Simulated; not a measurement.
**Collinear magnetic orders of Fe3Ge**

Wanted: the moments of Fe3Ge and the energy of each order that was tried.

Method: PBEsol; plane-wave spin-polarised DFT, collinear, default PAW files, self-consistent single point.

## 1. The starting structure

Symmetry: P6_3/mmc, No. 194, hexagonal system. Conventional cell: a = 5.169 Å, b = 5.169 Å, c = 4.222 Å, α = 90.00°, β = 90.00°, γ = 120.00°. Nearest to Fe lie 8 Fe at 2.50 to 2.67 Å and 4 Ge at 2.58 to 2.61 Å. Ge has 12 Fe at 2.58 to 2.61 Å nearest. Farther neighbours are not listed.

As a file:

```cif
data_structure
_symmetry_space_group_name_H-M 'P 1'
_symmetry_Int_Tables_number 1
_cell_length_a 5.1690
_cell_length_b 5.1690
_cell_length_c 4.2220
_cell_angle_alpha 90.000
_cell_angle_beta 90.000
_cell_angle_gamma 120.000
_cell_volume 97.69
loop_
_atom_site_label
_atom_site_type_symbol
_atom_site_fract_x
_atom_site_fract_y
_atom_site_fract_z
_atom_site_occupancy
Fe1 Fe 0.83900 0.67800 0.25000 1
Fe2 Fe 0.16100 0.83900 0.75000 1
Fe3 Fe 0.32200 0.16100 0.25000 1
Fe4 Fe 0.16100 0.32200 0.75000 1
Fe5 Fe 0.83900 0.16100 0.25000 1
Fe6 Fe 0.67800 0.83900 0.75000 1
Ge7 Ge 0.33333 0.66667 0.25000 1
Ge8 Ge 0.66667 0.33333 0.75000 1
```

## 2. Start 1: ferro ++++++

The first start has every moment pointing the same way.

input.yaml

```yaml
crystal:
  lattice:
    - [5.169, 0.0, 0.0]
    - [-2.5845, 4.4764853122, 0.0]
    - [0.0, 0.0, 4.222]
  atoms:
    - { symbol: Fe, position: [0.839, 0.678, 0.25], spin: 2.8 }
    - { symbol: Fe, position: [0.161, 0.839, 0.75], spin: 2.8 }
    - { symbol: Fe, position: [0.322, 0.161, 0.25], spin: 2.8 }
    - { symbol: Fe, position: [0.161, 0.322, 0.75], spin: 2.8 }
    - { symbol: Fe, position: [0.839, 0.161, 0.25], spin: 2.8 }
    - { symbol: Fe, position: [0.678, 0.839, 0.75], spin: 2.8 }
    - { symbol: Ge, position: [0.3333333333, 0.6666666667, 0.25] }
    - { symbol: Ge, position: [0.6666666667, 0.3333333333, 0.75] }
magnetization:
  spin_polarized: true
kpoints:
  mp_grid: { grid: [8, 8, 8] }
hamiltonian:
  xc: pbesol
scf:
  occupations: { method: fermi_dirac, width: 0.1 }
  lower_state_search: "off"
checkpoint:
  write: ground.run
  compress: false
  write_wavefunctions: false
  write_every: 100000
```

Launch:

```bash
> dft run input.yaml --threads 4 --pin off --max-ram 8192MiB --backend cpu --events-out ev --progress --plain --runs-dir out
```

Numbers of over 12 decimals in the logs are rounded to 6 here.

Log:

```text
Engine: dft, aarch64-unknown-linux-gnu
Pseudopotentials: kind: paw
Pseudopotential: Fe, paw, valence charge 16, recommended cutoff 420 eV (normal), Fe.paw
Pseudopotential: Ge, paw, valence charge 14, recommended cutoff 420 eV (normal), Ge.paw
Functional definition: PBEsol
  exchange = pbesol_x
  correlation = pbesol_c
Crystal: 8 atoms, lattice volume = 97.693 Å³
Basis set: ecut = 420 eV, 1881 PW (Γ)
Bands: 85, of which v1, the nominal top of the filled ones, is band 62 counted from 1 (61 counted from 0)
Symmetry: 24 space group operations
Space group: P63/mmc (ITA 194), of the structure as read, at distance tolerance 4.6e-5 Å
Magnetic group: BNS 194.263 (UNI 1493), of the structure as read, at distance tolerance 4.6e-5 Å
k-points: 50 of 512
Non-local potential: Fe, projectors of the file, l = 0: 3, l = 1: 2, l = 2: 3, l = 3: 1
Non-local potential: Ge, projectors of the file, l = 0: 2, l = 1: 2, l = 2: 3, l = 3: 1
PAW form: soft (Blöchl's): semilocal exchange-correlation on the pseudo side does not see the compensation charge
PAW frozen core: Fe, regenerated for the run's functional, and the local potential with it (the file was generated under x = pbe(κ = 0.804, μ = 0.219515), c = pbe(β = 0.066725))
PAW frozen core: Ge, regenerated for the run's functional, and the local potential with it (the file was generated under x = pbe(κ = 0.804, μ = 0.219515), c = pbe(β = 0.066725))
PAW one-centre angular grid: Fe, 590 points (default); XC on 64 Gauss nodes
PAW one-centre angular grid: Ge, 590 points (default); XC on 64 Gauss nodes
Initial density: superposition of atomic densities (chi_scale 0.1, normalization cell)
Starting moments: Σ|m| = 16.8 μB on 6 of 8 sites
Initial wavefunctions: pseudopotential atomic-orbital guess
Functional: x = pbesol(κ = 0.804, μ = 0.123457), c = pbesol(β = 0.046)
iter 1 solved again at ethr=2.97e-3 eV; its pass at ethr=3.10e-3 eV (dr2=3.68e0 eV) is discarded
SCF iter   1: F=—  HF=-35201.135251 eV  |F-HF|=—  |Δ(HF+E_count)|=         —  Δρ=4.20e-2 (↑4.20e-2 ↓4.03e-2)  dr2=3.68e0  dr2_m=1.04e0  M=13.450 μB ∫|m|=13.958 μB  β_m=0.30  ethr=2.97e-3  ⟨swp⟩=1.7  Hψ=36096  notcnv=0
preconditioner: auto → Kerker (q_TF=auto, 2.839 Å⁻¹)  [metal: Δε(μ)=0.007 eV  Ē_g=13.331 eV  σ=0.100 eV  W_gap=0.02  n_scr=32 (ndim 8)  ℏωp=32.8 eV  f_vac=0.000  D(μ)=5.71/eV (n_scr^D=58)]
spin=Collinear: Kerker preconditioning applied to the charge; magnetization (m = ρ↑ − ρ↓) channel mixes plain (no charge-response kernel on spin).
SCF iter   2: F=—  HF=-35201.149360 eV  |F-HF|=—  |Δ(HF+E_count)|=   1.41e-2  Δρ=3.39e-2 (↑3.39e-2 ↓2.98e-2)  dr2=2.28e0  dr2_m=5.94e-1  M=13.287 μB ∫|m|=13.895 μB  β_m=0.30  ethr=2.97e-3  ⟨swp⟩=2.0  Hψ=10087  notcnv=0
SCF iter   3: F=—  HF=-35200.741965 eV  |F-HF|=—  |Δ(HF+E_count)|=   4.07e-1  Δρ=1.78e-2 (↑1.70e-2 ↓1.78e-2)  dr2=3.29e-2  dr2_m=2.61e-1  M=13.298 μB ∫|m|=13.962 μB  β_m=0.30  ethr=1.84e-3  ⟨swp⟩=3.0  Hψ=14700  notcnv=0  defer=96
SCF iter   4: F=—  HF=-35200.850226 eV  |F-HF|=—  |Δ(HF+E_count)|=   1.08e-1  Δρ=1.44e-2 (↑1.25e-2 ↓1.44e-2)  dr2=2.09e-2  dr2_m=1.53e-1  M=13.195 μB ∫|m|=13.920 μB  β_m=0.30  ethr=2.65e-5  ⟨swp⟩=2.6  Hψ=14515  notcnv=0  defer=93
SCF iter   5: F=—  HF=-35200.910257 eV  |F-HF|=—  |Δ(HF+E_count)|=   6.00e-2  Δρ=1.05e-2 (↑9.85e-3 ↓1.05e-2)  dr2=3.07e-3  dr2_m=9.04e-2  M=13.122 μB ∫|m|=13.891 μB  β_m=0.30  ethr=1.69e-5  ⟨swp⟩=2.0  Hψ=11843  notcnv=0  defer=93
SCF iter   6: F=—  HF=-35200.949201 eV  |F-HF|=—  |Δ(HF+E_count)|=   3.89e-2  Δρ=7.86e-3 (↑7.85e-3 ↓7.86e-3)  dr2=4.14e-4  dr2_m=5.51e-2  M=13.059 μB ∫|m|=13.861 μB  β_m=0.30  ethr=2.48e-6  ⟨swp⟩=2.1  Hψ=13234  notcnv=0  defer=93
SCF iter   7: F=—  HF=-35200.972497 eV  |F-HF|=—  |Δ(HF+E_count)|=   2.33e-2  Δρ=6.14e-3 (↑6.14e-3 ↓6.07e-3)  dr2=1.36e-4  dr2_m=3.33e-2  M=13.011 μB ∫|m|=13.839 μB  β_m=0.30  ethr=3.34e-7  ⟨swp⟩=2.0  Hψ=14363  notcnv=0  defer=93
Mixer restart at iter 7: flushing history
spin-set hold released at iteration 7 (site moments contracting): the magnetisation degrees of freedom join the quasi-Newton model from the next iteration; the mixer history was flushed
SCF iter   8: F=—  HF=-35200.985674 eV  |F-HF|=—  |Δ(HF+E_count)|=   1.32e-2  Δρ=4.84e-3 (↑4.84e-3 ↓4.74e-3)  dr2=1.19e-4  dr2_m=2.05e-2  M=12.974 μB ∫|m|=13.820 μB  β_m=0.65  ethr=1.09e-7  ⟨swp⟩=2.0  Hψ=14403  notcnv=0  defer=93
SCF iter   9: F=—  HF=-35201.002827 eV  |F-HF|=—  |Δ(HF+E_count)|=   1.72e-2  Δρ=6.18e-4 (↑3.27e-4 ↓6.18e-4)  dr2=9.63e-5  dr2_m=1.88e-4  M=12.845 μB ∫|m|=13.747 μB  β_m=0.82  ethr=9.59e-8  ⟨swp⟩=3.0  Hψ=16704  notcnv=0  defer=93
SCF iter  10: F=—  HF=-35201.003036 eV  |F-HF|=—  |Δ(HF+E_count)|=   2.10e-4  Δρ=6.30e-4 (↑6.30e-4 ↓1.50e-4)  dr2=3.59e-4  dr2_m=5.61e-5  M=12.834 μB ∫|m|=13.731 μB  β_m=0.70  ethr=7.77e-8  ⟨swp⟩=2.0  Hψ=14340  notcnv=0  defer=93
SCF iter  11: F=—  HF=-35201.002955 eV  |F-HF|=—  |Δ(HF+E_count)|=   8.15e-5  Δρ=1.65e-4 (↑5.96e-5 ↓1.65e-4)  dr2=2.97e-5  dr2_m=5.20e-6  M=12.831 μB ∫|m|=13.727 μB  β_m=0.73  ethr=7.77e-8  ⟨swp⟩=2.0  Hψ=14438  notcnv=0  defer=93
SCF iter  12: F=—  HF=-35201.002956 eV  |F-HF|=—  |Δ(HF+E_count)|=   7.93e-7  Δρ=4.92e-5 (↑1.70e-5 ↓4.92e-5)  dr2=1.62e-6  dr2_m=8.28e-7  M=12.830 μB ∫|m|=13.724 μB  β_m=0.86  ethr=2.40e-8  ⟨swp⟩=1.5  Hψ=9343  notcnv=0  defer=93
SCF iter  13: F=—  HF=-35201.002957 eV  |F-HF|=—  |Δ(HF+E_count)|=   8.71e-7  Δρ=8.58e-6 (↑8.58e-6 ↓8.14e-6)  dr2=1.41e-7  dr2_m=9.11e-9  M=12.829 μB ∫|m|=13.723 μB  β_m=0.76  ethr=1.31e-9  ⟨swp⟩=2.0  Hψ=11495  notcnv=0  defer=93
iter 14 met the thresholds in force, and the SCF goes on: an eigenvalue changes by 0.56 meV, over its tolerance of 0.50 meV (output.eigenvalues, Limitations)
SCF iter  14: F=-35201.002956 eV  HF=-35201.002957 eV  |F-HF|=6.13e-8  |Δ(HF+E_count)|=   9.29e-8  Δρ=5.80e-6 (↑5.80e-6 ↓4.93e-6)  dr2=7.16e-8  dr2_m=1.06e-9  M=12.829 μB ∫|m|=13.722 μB  β_m=0.82  ethr=8.06e-11  ⟨swp⟩=3.0  Hψ=16081  notcnv=0
SCF iter  15: F=-35201.002957 eV  HF=-35201.002957 eV  |F-HF|=1.82e-10  |Δ(HF+E_count)|=   1.17e-8  Δρ=6.60e-7 (↑3.72e-7 ↓6.60e-7)  dr2=5.32e-10  dr2_m=3.71e-11  M=12.829 μB ∫|m|=13.722 μB  ethr=5.78e-11  ⟨swp⟩=1.0  Hψ=19085  notcnv=0
SCF 1 converged in 15 iterations: F = -35201.002957 eV  dr2 = 5.32e-10
  greatest PAW one-centre occupation: 1.002 electrons in one spin orbital (limit 2), on the Fe atom at site 4 (counted from 0), in its partial waves of l = 1
SCF converged after 15 iterations
an eigenvalue changed by more than its tolerance at an iteration that met the thresholds in force, so the SCF went on 1 time: the last check found none over its tolerance
Magnetization: 12.8291 μB (68.4146 up, 55.5854 down)
Absolute magnetization: 13.7267 μB (∫|ρ↑−ρ↓|, with the PAW one-centre terms)
Spin contamination: 0.2227 ħ² per cell (⟨S²⟩ above its minimum at these occupations)
Per-site moments (μB) at R_I (Å): [(2.180238, 1.029859), (2.180238, 1.029859), (2.180238, 1.029859), (2.180238, 1.029859), (2.180238, 1.029859), (2.180238, 1.029859), (-0.107045, 1.066312), (-0.107045, 1.066312)]
Free energy (F): -35201.002957 eV
Harris-Foulkes:  -35201.002957 eV  (|F-HF|=1.82e-10)
Internal energy: -35200.813886 eV  (E = F + TS)
E sigma→0 (E₀):  -35200.908421 eV
Entropy (-TS):   -0.189070 eV (-23.634 meV/atom)
Fermi energy:    17.647143 eV
--- Per-component energies (eV) ---
  E_band       = -1424.512563
  E_kinetic    = 2332.368305
  E_local      = -16603.292769  (includes V_loc(G=0)·N_el)
  E_nonlocal   = 2170.002349
  E_hartree    = 7070.325746
  E_xc         = -853.320412
  E_vxc        = -1039.122452  (∫ρ·V_xc dr)
  E_paw        = -11976.257163  (= ΣΔE_a)
  E_vpaw       = -2425.122457  (= ΣTr[D̂ρ^β])
  E_aug_tail   = 0.005721  (compensation charges beyond the density's cutoff)
  E_ewald      = -17343.556747
  E_core_change = 2.911082  (= ΣΔE_core)
  E_smearing   = -0.189070  (= −TS)
  E_closure    = -0.000000  (closes the sum)
  Σ components = -35201.002957   (vs F -35201.002957, Δ=0.00e0)
```

Run time: 24 s. Hardware: 4 threads of Arm Neoverse V1, shared host; peak memory 0.85 GiB; 92 s of CPU time.

In the SCF lines HF is the Harris–Foulkes energy and dr2 the Hartree energy of the density residual, in eV; the loop may stop once dr2 is under the threshold and the program's other checks hold. Hψ counts applications of the Hamiltonian.

Site moment by atom:

| atom | site moment (μB) |
| --- | --- |
| Fe1 | 2.18 |
| Fe2 | 2.18 |
| Fe3 | 2.18 |
| Fe4 | 2.18 |
| Fe5 | 2.18 |
| Fe6 | 2.18 |
| Ge7 | -0.11 |
| Ge8 | -0.11 |

The run ends ferromagnetic, with moments up to 2.18 μB.

## 3. Start 2: antiferro ++−+−−

Opposed moments come next; the k mesh has the same density, so that energies compare.

input.yaml, the sections that differ from step 2:

```yaml
crystal:
  lattice:
    - [5.169, 0.0, 0.0]
    - [-2.5845, 4.4764853122, 0.0]
    - [0.0, 0.0, 4.222]
  atoms:
    - { symbol: Fe, position: [0.839, 0.678, 0.25], spin: 2.8 }
    - { symbol: Fe, position: [0.161, 0.839, 0.75], spin: 2.8 }
    - { symbol: Fe, position: [0.322, 0.161, 0.25], spin: -2.8 }
    - { symbol: Fe, position: [0.161, 0.322, 0.75], spin: 2.8 }
    - { symbol: Fe, position: [0.839, 0.161, 0.25], spin: -2.8 }
    - { symbol: Fe, position: [0.678, 0.839, 0.75], spin: -2.8 }
    - { symbol: Ge, position: [0.3333333333, 0.6666666667, 0.25] }
    - { symbol: Ge, position: [0.6666666667, 0.3333333333, 0.75] }
output:
  write_density: true
  write_potential: true
  elf: true
  volumetric_format: npy
# magnetization, kpoints, hamiltonian, scf, checkpoint: as in step 2
```

Log:

```text
[...]
Crystal: 8 atoms, lattice volume = 97.693 Å³
Basis set: ecut = 420 eV, 1881 PW (Γ)
Bands: 85, of which v1, the nominal top of the filled ones, is band 62 counted from 1 (61 counted from 0)
Symmetry: 2 space group operations
[...]
k-points: 170 of 512 (time reversal used)
[...]
Starting moments: Σ|m| = 16.8 μB on 6 of 8 sites
Starting magnetic order: altermagnet, d-wave, planar spin-momentum locking; spin-degenerate planes through Γ normal to [1 -1 0], [1 1 0] of the run's lattice
[...]
SCF iter  32: F=-35199.986576 eV  HF=-35199.986576 eV  |F-HF|=6.96e-8  |Δ(HF+E_count)|=   3.12e-8  Δρ=6.20e-6 (↑6.20e-6 ↓4.57e-6)  dr2=8.38e-8  dr2_m=9.18e-9  M=-0.000 μB ∫|m|=11.401 μB  ethr=8.06e-11  ⟨swp⟩=6.8  Hψ=92650  notcnv=0
SCF 1 converged in 32 iterations: F = -35199.986576 eV  dr2 = 8.38e-8
[...]
SCF converged after 32 iterations
Magnetization: -0.0003 μB (61.9998 up, 62.0002 down)
Absolute magnetization: 11.4058 μB (∫|ρ↑−ρ↓|, with the PAW one-centre terms)
[...]
Per-site moments (μB) at R_I (Å): [(1.817349, 1.029859), (1.808343, 1.029859), (-1.803675, 1.029859), (1.803495, 1.029859), (-1.808354, 1.029859), (-1.817491, 1.029859), (0.000500532, 1.066312), (-0.000497093, 1.066312)]
Free energy (F): -35199.986576 eV
[...]
Internal energy: -35199.609623 eV  (E = F + TS)
E sigma→0 (E₀):  -35199.798099 eV
Entropy (-TS):   -0.376953 eV (-47.119 meV/atom)
Fermi energy:    17.577901 eV
[...]
--- Band table (eV; the first three rows and the last of 340) ---
  k-point 0 ↑: bands = [... 58 lower, 16.9945, 17.4269, 17.6011, 17.8375, 17.8774, 17.9450, 18.1347, 18.4403, ... 19 higher]
  k-point 1 ↑: bands = [... 58 lower, 16.9690, 17.3515, 17.5350, 17.7801, 17.8611, 17.9401, 18.0365, 18.4144, ... 19 higher]
  k-point 2 ↑: bands = [... 58 lower, 16.8269, 17.1731, 17.4255, 17.6320, 17.7626, 17.8567, 17.9515, 18.2508, ... 19 higher]
  k-point 169 ↓: bands = [... 58 lower, 16.8223, 16.9225, 17.4548, 17.4958, 17.7219, 17.8470, 17.8796, 18.0032, ... 19 higher]
```

Elapsed: 3.9 min, on 4 threads; peak memory 2 GiB.

Site moment by atom:

| atom | site moment (μB) |
| --- | --- |
| Fe1 | 1.82 |
| Fe2 | 1.81 |
| Fe3 | -1.80 |
| Fe4 | 1.80 |
| Fe5 | -1.81 |
| Fe6 | -1.82 |
| Ge7 | 0.00 |
| Ge8 | 0.00 |

The run ends antiferromagnetic, with moments up to 1.82 μB, 127 meV an atom above the first run in free energy.

Spin density in the ab plane at fractional z = 0.250, with atoms of Fe and Ge within 0.2 Å of it.

Ten even steps from '_' (-3.2 e/Å³) to '@' (2.9 e/Å³), each cell a mean:
```
++++++++++++++++++++++++++++
++++++++++++++++++++++++++++
++++++++++++++++++++++++****
++++++++++++++++++++++##@@**
++++++++++++++++++++**@@@@**
++++++++++++++++++++**##**++
++++++++++++++++++++++++++++
++++++++++++++++++++++++++++
++++++++++++++++++++++++++++
==++++++======++++++++======
++++++==::::==++++++==--..--
++++++--__..==++++++==____==
++++==--::--++++++==--::--++
++++++====++++++++======++++
```
Columns run along a (5.2 Å), rows up along b (5.2 Å). Atoms in or near the plane, at fractional coordinates: Fe at (0.84, 0.68), Fe at (0.32, 0.16), Fe at (0.84, 0.16), Ge at (0.33, 0.67).

Valence density in the ab plane at fractional z = 0.250, with atoms of Fe and Ge within 0.2 Å of it. It is the smooth field of the valence electrons, not physical close to the nuclei.

Ten steps, logarithmic in the rise over the least value, from '_' (0 e/Å³) to '@' (30 e/Å³), each cell a mean:
```
____....____________....____
..________....__________..::
::____..::==--..____..==**++
::____--##%%++..__..==%%@@##
..__..**@@@@++..__::**@@@@**
____::**%%**::____--**##**::
____..----..______..----..__
______..____________________
__________....__________....
::____..--++==..______--++==
::__..==##%%**..____--##%%##
..__--##@@@@++..__::**@@@@**
____==##%%**::____--**%%##--
____--====::______::====::__
```
Columns run along a (5.2 Å), rows up along b (5.2 Å). Atoms in or near the plane, at fractional coordinates: Fe at (0.84, 0.68), Fe at (0.32, 0.16), Fe at (0.84, 0.16), Ge at (0.33, 0.67).

ELF in the ab plane at fractional z = 0.250, with atoms of Fe and Ge within 0.2 Å of it. It is the smooth field of the valence electrons, not physical close to the nuclei.

Ten even steps from '0' (0.02) to '9' (0.82), each cell a mean:
```
33222344311233
23344444533222
22453224542354
23531014523796
24410024326995
34310144225752
44433454223322
34554433322233
13543222333222
22323442232244
22237852323686
23369942325995
32378523226863
42243224223422
```
Columns run along a (5.2 Å), rows up along b (5.2 Å). Atoms in or near the plane, at fractional coordinates: Fe at (0.84, 0.68), Fe at (0.32, 0.16), Fe at (0.84, 0.16), Ge at (0.33, 0.67).

## 4. Order 3, typed as antiferro q=(1/2,1/2,0) +−+−+−+−+−+−

Wavevectors q are in fractions of the reciprocal vectors of the first cell as typed.

This order needs a doubled cell of 16 atoms.

input.yaml

```yaml
crystal:
  lattice:
    - [10.338, 0.0, 0.0]
    - [2.5845, 4.4764853122, 0.0]
    - [0.0, 0.0, 4.222]
  atoms:
    - { symbol: Fe, position: [0.0805, 0.678, 0.25], spin: 2.8 }
    - { symbol: Fe, position: [0.5805, 0.678, 0.25], spin: -2.8 }
    - { symbol: Fe, position: [0.661, 0.839, 0.75], spin: 2.8 }
    - { symbol: Fe, position: [0.161, 0.839, 0.75], spin: -2.8 }
    - { symbol: Fe, position: [0.0805, 0.161, 0.25], spin: 2.8 }
    - { symbol: Fe, position: [0.5805, 0.161, 0.25], spin: -2.8 }
    - { symbol: Fe, position: [0.9195, 0.322, 0.75], spin: 2.8 }
    - { symbol: Fe, position: [0.4195, 0.322, 0.75], spin: -2.8 }
    - { symbol: Fe, position: [0.339, 0.161, 0.25], spin: 2.8 }
    - { symbol: Fe, position: [0.839, 0.161, 0.25], spin: -2.8 }
    - { symbol: Fe, position: [0.9195, 0.839, 0.75], spin: 2.8 }
    - { symbol: Fe, position: [0.4195, 0.839, 0.75], spin: -2.8 }
    - { symbol: Ge, position: [0.8333333333, 0.6666666667, 0.25] }
    - { symbol: Ge, position: [0.3333333333, 0.6666666667, 0.25] }
    - { symbol: Ge, position: [0.1666666667, 0.3333333333, 0.75] }
    - { symbol: Ge, position: [0.6666666667, 0.3333333333, 0.75] }
magnetization:
  spin_polarized: true
kpoints:
  mp_grid: { grid: [4, 8, 8] }
hamiltonian:
  xc: pbesol
scf:
  occupations: { method: fermi_dirac, width: 0.1 }
  lower_state_search: "off"
checkpoint:
  write: ground.run
  compress: false
  write_wavefunctions: false
  write_every: 100000
```

Log:

```text
[...]
Crystal: 16 atoms, lattice volume = 195.385 Å³
Basis set: ecut = 420 eV, 3811 PW (Γ)
Bands: 169, of which v1, the nominal top of the filled ones, is band 124 counted from 1 (123 counted from 0)
Symmetry: 8 space group operations
[...]
k-points: 65 of 256
[...]
Starting moments: Σ|m| = 33.6 μB on 12 of 16 sites
[...]
Free energy (F): -70400.730894 eV
[...]
Internal energy: -70400.087428 eV  (E = F + TS)
E sigma→0 (E₀):  -70400.409161 eV
Entropy (-TS):   -0.643466 eV (-40.217 meV/atom)
Fermi energy:    17.601208 eV
[...]
[key lines of the parts left out:]
SCF converged after 20 iterations
Magnetization: 0.0000 μB (124.0000 up, 124.0000 down)
```

Run time: 89 s. Hardware: 4 threads; peak memory 2.7 GiB.

Site moment by atom:

| atom | site moment (μB) |
| --- | --- |
| Fe1 | 1.83 |
| Fe2 | -1.83 |
| Fe3 | 2.15 |
| Fe4 | -2.15 |
| Fe5 | 1.83 |
| Fe6 | -1.83 |
| Fe7 | 1.83 |
| Fe8 | -1.83 |
| Fe9 | 2.15 |
| Fe10 | -2.15 |
| Fe11 | 1.83 |
| Fe12 | -1.83 |
| Ge13 | -0.02 |
| Ge14 | 0.02 |
| Ge15 | -0.02 |
| Ge16 | 0.02 |

The run ends antiferromagnetic, with moments up to 2.15 μB, 79.7 meV an atom above the first run in free energy.

(Part 1 of 2 ends here.)

[Logs and program files are shortened in this print: banners, set-up blocks, solver, clock and traceback lines can be left out without a mark of their own.]

[Logs are printed without paths, hosts, clocks, repeated set-up lines and the standing remarks that a program may print on its own settings, such as how far it seeks lower states.]

[Hosts, paths, dates, database ids (printed as entryN), source tags and the programs' standing remarks are cut or masked in the printed files.]

[Where a cell is said to come from a database of computed structures, the database is the Materials Project.]
